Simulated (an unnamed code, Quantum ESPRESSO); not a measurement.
**Mode couplings of MoP (P-6m2) in a second program**

Aim: mode couplings and λ of MoP (P-6m2) by double-delta sums in Quantum ESPRESSO. The first relaxation steps of the session are not shown, so no cell shown is the starting entry, unless a step says so.

Main program and level: the unnamed code and Quantum ESPRESSO 7.5; DFT PBE, scalar-relativistic, plane waves, PAW, in the first sound run; inputs show where later runs differ.

This is a report of a sequence of runs, with most program output left out.

## Step 1: The cell after earlier relaxation steps

Symmetry: P-6m2, No. 187, hexagonal system. The conventional cell has a = 3.241 Å, b = 3.241 Å, c = 3.194 Å, α = 90.00°, β = 90.00°, γ = 120.00°. Nearest to Mo lie 6 P at 2.46 Å. P has 6 Mo at 2.46 Å nearest. Farther neighbours are not listed.

## Step 2: Relaxing tightly for phonons

Phonons are second derivatives about the minimum, so the remaining forces must be small: the thresholds are tightened. Earlier relaxation steps are not shown.

input.yaml reads:

```yaml
crystal:
  lattice:
    - [3.2413437326, 0.0, 0.0]
    - [-1.6206718663, 2.8070860149, 0.0]
    - [0.0, 0.0, 3.1941816377]
  atoms:
    - { symbol: Mo, position: [0.0, 0.0, 0.0] }
    - { symbol: P, position: [0.3333333333, 0.6666666667, 0.5] }
kpoints:
  mp_grid: { grid: [12, 12, 10] }
hamiltonian:
  xc: pbe
scf:
  occupations: { method: methfessel_paxton, width: 0.2 }
output:
  forces: true
  stress: true
  eigenvalues: true
relax:
  adjacent_minimum: "off"
  f_tol: 0.001
  max_steps: 60
  cell: { stress_tol: 0.01 }
```

The run is started by

```console
$ dft run input.yaml --threads 4 --pin off --max-ram 8192MiB --backend cpu --events-out ev --progress --plain --runs-dir out
```

It took 2.8 s on 4 threads of Arm Neoverse V2, shared host; peak memory 0.38 GiB.

Little changed from the start: no atom moved by 0.005 Å and no cell edge by 0.1 %.

Numbers from this step:

```
pressure          : 0.004629 GPa
volume per atom   : 14.53 Å³
metallic on mesh  : yes
gap on the k-mesh : 0 eV
```

The largest force is now zero by symmetry and the largest stress component 0.0068 GPa.

## Step 3: Ground state with pw.x

ph.x needs a tightly converged ground state on the same k mesh; the cell is that of the step before.

This step: DFT PBE, scalar-relativistic, plane waves, GBRV ultrasoft pseudopotentials (Quantum ESPRESSO 7.5).

pw.in reads:

```
 &control
    calculation='scf',
    prefix='x',
    outdir='./tmp',
    pseudo_dir='./pseudo',
    tprnfor=.true.,
    tstress=.true.,
 /
 &system
    ibrav=4,
    celldm(1)=6.12495614,
    celldm(3)=0.98549784,
    nat=2,
    ntyp=2,
    ecutwfc=45.0,
    ecutrho=360.0,
    occupations='smearing',
    smearing='fd',
    degauss=0.00734986,
    nbnd=19,
 /
 &electrons
    conv_thr=1.0d-11,
    mixing_beta=0.5,
 /
ATOMIC_SPECIES
 Mo     95.9500  Mo.upf
 P      30.9738  P.upf
ATOMIC_POSITIONS crystal
 Mo     0.000000000   0.000000000   0.000000000
 P      0.333333333   0.666666667   0.500000000
K_POINTS automatic
 12 12 10 0 0 0
```

The run is started by

```console
$ OMP_NUM_THREADS=1 mpirun -n 4 pw.x -nk 4 -in pw.in > pw.x.log
```

This step gave:

| Quantity | Value |
| --- | --- |
| pressure | -0.3143 GPa |

With these potentials, mesh and smearing the cell is at -0.31 GPa.

## Step 4: Second program, linear response: Fermi–Dirac smearing of 0.1 eV

ph.x gives each mode's frequency and linewidth; λ of a mode follows from Gaussian double-delta sums over the k mesh, here at four widths.

ph.in reads:

```
phonons and couplings
 &inputph
    prefix='x',
    outdir='./tmp',
    tr2_ph=1.0d-15,
    fildyn='x.dyn',
    fildvscf='dvscf',
    ldisp=.true.,
    nq1=3,
    nq2=3,
    nq3=2,
    electron_phonon='simple',
    el_ph_ngauss=0,
    el_ph_sigma=0.00734986,
    el_ph_nsigma=4,
    alpha_mix(1)=0.5,
    amass(1)=95.95,
    amass(2)=30.9738,
 /
```

The run is started by

```console
$ OMP_NUM_THREADS=1 mpirun -n 4 ph.x -nk 4 -in ph.in > ph.x.log
```

Numbers from this step:

```yaml
highest_frequency_solved_or_plainly_interpolated: 432.6 cm⁻¹
omega_log_against_width: 27.69, 27.97, 28.35, 28.6 meV, at widths 0.1 to 0.4 eV
```

As ph.x prints them, no sum rule imposed; at the zone centre the sum is no linewidth. Double-delta sums:

```tsv
q1	q2	q3	star	mode	omega (meV)	lambda_q, sigma 0.1 eV	lambda_q, sigma 0.2 eV	lambda_q, sigma 0.3 eV	lambda_q, sigma 0.4 eV	half width at sigma 0.2 (meV)
0	0	0	1	1	-0.1829	0	0	0	0	0
0	0	0	1	2	-0.1829	0	0	0	0	0
0	0	0	1	3	0.3605	0	0	0	0	0
0	0	0	1	4	48.1	0.0179	0.0142	0.0122	0.0098	0.04628
0	0	0	1	5	49.25	0.2819	0.1439	0.0954	0.0721	0.4924
0	0	0	1	6	49.25	0.2819	0.1439	0.0954	0.0721	0.4924
0	0	-0.5	1	1	24.03	4.00e-4	6.00e-4	0.0022	0.004	4.96e-4
0	0	-0.5	1	2	24.03	4.00e-4	6.00e-4	0.0022	0.004	4.96e-4
0	0	-0.5	1	3	33.7	0.0023	0.0068	0.0425	0.0732	0.01092
0	0	-0.5	1	4	36.46	0.0034	0.0048	0.0073	0.009	0.008974
0	0	-0.5	1	5	36.46	0.0034	0.0048	0.0073	0.009	0.008974
0	0	-0.5	1	6	53.64	0.0752	0.0768	0.0702	0.0754	0.3117
0	0.3333	0	6	1	14.25	0.0164	0.0401	0.0393	0.0399	0.0115
0	0.3333	0	6	2	20.56	0.009	0.03	0.0357	0.0407	0.01787
0	0.3333	0	6	3	25.62	0.1214	0.1102	0.1034	0.1007	0.1019
0	0.3333	0	6	4	43.43	0.0087	0.0331	0.044	0.0477	0.08805
0	0.3333	0	6	5	46.89	0.0108	0.0237	0.025	0.026	0.07349
0	0.3333	0	6	6	52.96	0.0375	0.0481	0.0481	0.046	0.1902
0	0.3333	-0.5	6	1	22.22	0.4841	0.3037	0.2206	0.1773	0.2115
0	0.3333	-0.5	6	2	26.39	0.1718	0.0731	0.0458	0.0365	0.07184
0	0.3333	-0.5	6	3	30.01	0.024	0.0261	0.022	0.0187	0.03321
0	0.3333	-0.5	6	4	40.18	0.0312	0.0331	0.0291	0.0274	0.07543
0	0.3333	-0.5	6	5	45.62	0.0117	0.0088	0.0075	0.007	0.02593
0	0.3333	-0.5	6	6	50.03	0.1574	0.0752	0.0495	0.0387	0.2654
0.3333	0.3333	0	2	1	22.25	0.9321	0.4425	0.3096	0.2482	0.3091
0.3333	0.3333	0	2	2	25.1	0.0276	0.0499	0.0556	0.0581	0.04429
0.3333	0.3333	0	2	3	26.37	0.4497	0.2117	0.1464	0.1178	0.2077
0.3333	0.3333	0	2	4	41.18	0.1206	0.0823	0.0696	0.0618	0.1969
0.3333	0.3333	0	2	5	46.19	0.2083	0.0838	0.0532	0.0411	0.2522
0.3333	0.3333	0	2	6	51.01	0.0102	0.0096	0.0131	0.0148	0.03536
0.3333	0.3333	-0.5	2	1	22.54	0.0459	0.0483	0.0391	0.0366	0.03462
0.3333	0.3333	-0.5	2	2	27.85	0.2294	0.2363	0.1675	0.1357	0.2585
0.3333	0.3333	-0.5	2	3	29.39	0.0058	0.0065	0.0055	0.0055	0.007858
0.3333	0.3333	-0.5	2	4	45.59	0.015	0.0169	0.0148	0.0134	0.0495
0.3333	0.3333	-0.5	2	5	46.82	8.00e-4	0.0018	0.0035	0.0046	0.005625
0.3333	0.3333	-0.5	2	6	47.66	0.0294	0.0301	0.0247	0.0239	0.09653
```

Mean over the q mesh without its centre; few wavevectors enter, so none of the widths can be taken as converged. Table of coupling constant λ, lambda by Gaussian width:

```tsv
Gaussian width (eV)	coupling constant λ, lambda
0.100	0.632
0.200	0.433
0.300	0.350
0.400	0.314
```

λ runs from 0.632 at 0.1 eV to 0.314 at 0.4 eV.

## Step 5: Second program, ground state

This step: DFT PBE, scalar-relativistic, plane waves, PseudoDojo norm-conserving pseudopotentials (Quantum ESPRESSO 7.5).

Edit pw.in of step 3 so:

```diff
@@ -14,4 +14,4 @@
     ntyp=2,
-    ecutwfc=45.0,
-    ecutrho=360.0,
+    ecutwfc=80.0,
+    ecutrho=320.0,
     occupations='smearing',
@@ -32,2 +32,2 @@
 K_POINTS automatic
- 12 12 10 0 0 0
+ 8 8 8 0 0 0
```

The run is started by

```console
$ OMP_NUM_THREADS=1 mpirun -n 4 pw.x -nk 4 -in pw.in > pw.x.log
```

This step gave:

```
pressure : 0.2783 GPa
```

With these potentials, mesh and smearing the cell is at 0.28 GPa.

## Step 6: Phonons and couplings with ph.x: Fermi–Dirac smearing of 0.1 eV

Edit ph.in of step 4 so:

```diff
@@ -8,4 +8,4 @@
     ldisp=.true.,
-    nq1=3,
-    nq2=3,
+    nq1=2,
+    nq2=2,
     nq3=2,
```

The run is started by

```console
$ OMP_NUM_THREADS=1 mpirun -n 4 ph.x -nk 4 -in ph.in > ph.x.log
```

Numbers from this step:

```yaml
highest_frequency_solved_or_plainly_interpolated: 431.5 cm⁻¹
omega_log_against_width: 29.74, 28.98, 28.78, 28.43 meV, at widths 0.1 to 0.4 eV
```

As ph.x prints them, no sum rule imposed; at the zone centre the sum is no linewidth. Double-delta sums:

```tsv
q1	q2	q3	star	mode	omega (meV)	lambda_q, sigma 0.1 eV	lambda_q, sigma 0.2 eV	lambda_q, sigma 0.3 eV	lambda_q, sigma 0.4 eV	half width at sigma 0.2 (meV)
0	0	0	1	1	0.2548	0	0	0	0	0
0	0	0	1	2	0.2548	0	0	0	0	0
0	0	0	1	3	0.2834	0	0	0	0	0
0	0	0	1	4	48.59	0.0866	0.029	0.0159	0.0103	0.06989
0	0	0	1	5	49.6	0.1813	0.1498	0.1033	0.0761	0.3754
0	0	0	1	6	49.6	0.1813	0.1498	0.1033	0.0761	0.3754
0	0	-0.5	1	1	24.11	0.0197	0.0126	0.0072	0.0055	0.007444
0	0	-0.5	1	2	24.11	0.0197	0.0126	0.0072	0.0055	0.007444
0	0	-0.5	1	3	34.14	0.0574	0.0389	0.0382	0.043	0.04624
0	0	-0.5	1	4	36.72	0.0162	0.0104	0.0072	0.0076	0.01427
0	0	-0.5	1	5	36.72	0.0162	0.0104	0.0072	0.0076	0.01427
0	0	-0.5	1	6	53.08	0.4204	0.2685	0.1609	0.1151	0.771
0	-0.5	0	3	1	15.45	0.0047	0.0434	0.0513	0.0547	0.01055
0	-0.5	0	3	2	24.39	0.0117	0.0673	0.0616	0.0657	0.04078
0	-0.5	0	3	3	27.98	0.2093	0.2344	0.1792	0.1507	0.187
0	-0.5	0	3	4	42.67	0.0011	0.0153	0.0214	0.0254	0.02833
0	-0.5	0	3	5	46.31	1.00e-4	0.0081	0.0126	0.0148	0.0177
0	-0.5	0	3	6	53.5	0.0223	0.0377	0.0385	0.0367	0.11
0	-0.5	-0.5	3	1	22.02	0.3771	0.2419	0.1598	0.1457	0.1196
0	-0.5	-0.5	3	2	26.79	0	9.00e-4	0.0116	0.0268	6.20e-4
0	-0.5	-0.5	3	3	29.06	0.0446	0.0287	0.0201	0.02	0.02473
0	-0.5	-0.5	3	4	42.03	0	1.00e-4	0.0021	0.0054	2.48e-4
0	-0.5	-0.5	3	5	47.92	0.0447	0.0285	0.0165	0.0115	0.06671
0	-0.5	-0.5	3	6	50.42	0.0273	0.0177	0.0136	0.0141	0.04595
```

Mean over the q mesh without its centre; few wavevectors enter, so none of the widths can be taken as converged. The coupling constant λ, lambda by Gaussian width:

```tsv
Gaussian width (eV)	coupling constant λ, lambda
0.100	0.397
0.200	0.361
0.300	0.285
0.400	0.271
```

λ runs from 0.397 at 0.1 eV to 0.271 at 0.4 eV.

## Step 7: Summary of results

```
phonon run of the rows without a label of their own                                                   : PBE, q 2×2×2, k 8×8×8
coupling λ by Gaussian sums at 0.2 eV, Quantum ESPRESSO, GBRV, cutoff 612 eV, q 3×3×2, k 12×12×10     : 0.433
coupling λ by Gaussian sums at 0.2 eV, Quantum ESPRESSO, PseudoDojo, cutoff 1088 eV, q 2×2×2, k 8×8×8 : 0.361
```

In words: Under gradient-corrected functionals ph.x can misplace modes where the density is low; no frozen-phonon run checks these frequencies. In the last run that gave them, λ from the Gaussian sums still varies by a factor of 1.5 between widths of 0.1 and 0.4 eV; these sums hold few wavevectors and leave out the zone centre.

[Logs are printed without paths, hosts, clocks, repeated set-up lines and the standing remarks that a program may print on its own settings, such as how far it seeks lower states.]

[Hosts, paths, dates, database ids (printed as entryN), source tags and the programs' standing remarks are cut or masked in the printed files.]
